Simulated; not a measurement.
**MnRh: spin Hall conductivity from Wannier functions**

How well does MnRh turn a charge current into a spin current?

Method: LDA, plane waves, spinors with spin–orbit coupling; Wannier interpolation on the program's states.

## Step 1: Set-up

It takes space group P4/mmm (No. 123, tetragonal). Conventional cell: a = 2.779 Å, b = 2.779 Å, c = 3.560 Å, α = 90.00°, β = 90.00°, γ = 90.00°. Nearest to Mn lie 8 Rh at 2.65 Å and 4 Mn at 2.78 Å. Nearest to Rh lie 8 Mn at 2.65 Å and 4 Rh at 2.78 Å. Farther neighbours are not listed.

The cell is taken from the Crystallography Open Database. 

## Step 2: The state with spin–orbit coupling

Anomalous and spin Hall currents need spin–orbit coupling here, so the states are spinors from the start. The run fixes the density and the energy scale for the windows of the Wannier step. With the coupling on, the direction of the moments lowers the symmetry and decides which components may be finite. A path through the zone is solved too, as a test for the model.

Starting order: parallel moments, majority spin along (0.00, 0.00, 1.00).

input.yaml

```yaml
crystal:
  lattice:
    - [2.7789296501, 0.0, 0.0]
    - [0.0, 2.7789296501, 0.0]
    - [0.0, 0.0, 3.56]
  atoms:
    - { symbol: Mn, position: [0.0, 0.0, 0.0], spin: 3.5, spin_axis: [0.0, 0.0, 1.0] }
    - { symbol: Rh, position: [0.5, 0.5, 0.5] }
kpoints:
  mp_grid: { grid: [8, 8, 6] }
  band_path:
    path:
      - [0.0, 0.0, 0.0]
      - [0.0, 0.5, 0.0]
      - [0.5, 0.5, 0.0]
      - [0.0, 0.0, 0.0]
      - [0.0, 0.0, 0.5]
      - [0.0, 0.5, 0.5]
    npoints: 15
scf:
  occupations: { method: fermi_dirac, width: 0.05 }
  n_extra_bands: 22
  max_iter: 120
hamiltonian:
  xc: lda
  pseudopotentials: { kind: nc_fr }
magnetization:
  noncollinear: true
  spin_orbit: true
basis:
  ecutwfc: 1040.0
output:
  write_bands: true
  eigenvalues: true
checkpoint:
  write: ck
```

Started as:

```
$ dft run input.yaml --threads 2 --pin off --max-ram 5120MiB --backend cpu --events-out ev --progress --plain --runs-dir out
```

Log:

```text
Error: no pseudopotential record for Mn at <dir> Nothing was run.
  By this build's list the table `kind: nc_fr`, `accuracy: standard` of `hamiltonian.pseudopotentials` has no Mn in this build's library.
Fix: name a record of your own for Mn alone.
  For LDA this build's library has no other record for Mn that a `kind: nc_fr` deck can take. What follows is what a deck of another `kind` or functional would find; either is another calculation.
  For LDA it has Mn in tables that a scalar-relativistic kind selects in `hamiltonian.pseudopotentials`:
    kind: nc       accuracy: standard or stringent
    kind: paw      source: jth
  For PBE (`xc_functional: pbe` under `hamiltonian.pseudopotentials`) it has Mn under
    kind: nc_fr    accuracy: standard or stringent
    kind: paw_fr   source: dft (records made by j only under `magnetization.spin_orbit: true`) (the limits of `source: dft`: that key's Limitations)
  For PBEsol (`xc_functional: pbesol` under `hamiltonian.pseudopotentials`) it has Mn under
    kind: nc_fr    accuracy: standard or stringent
  To change Mn alone, name a record of the deck's `kind` under `hamiltonian.pseudopotentials.paw`, as `Mn: <path>` (`python -m dft.pseudopotential add <file.upf> <file.paw>` makes one from a UPF file).
  `python` is the interpreter of the environment that holds the engine's wheel, or a checkout's `.venv/bin/python`.
```

It took 0.04 s on 2 threads of Intel Xeon Platinum 8259CL at 2.50GHz (Skylake/Cascade Lake), shared host; peak memory 0.092 GiB.

The run ended with an error.

The program's message: “Error: no pseudopotential record for Mn at <dir> Nothing was run.”

## Step 3: Results

| Property | Result |
| --- | --- |
| Hall conductivities | none obtained |

In words: The self-consistent run ended with an error, so no Wannier model was built.

[Logs and program files are shortened in this print: banners, set-up blocks, solver, clock and traceback lines can be left out without a mark of their own.]

[Logs are printed without paths, hosts, clocks, repeated set-up lines and the standing remarks that a program may print on its own settings, such as how far it seeks lower states.]

[Hosts, paths, dates, database ids (printed as entryN), source tags and the programs' standing remarks are cut or masked in the printed files.]

[Where a cell is said to come from a database of computed structures, the database is the Materials Project.]

[Lattice constants of own cells that a recipe calls measured were typed without a cited source.]
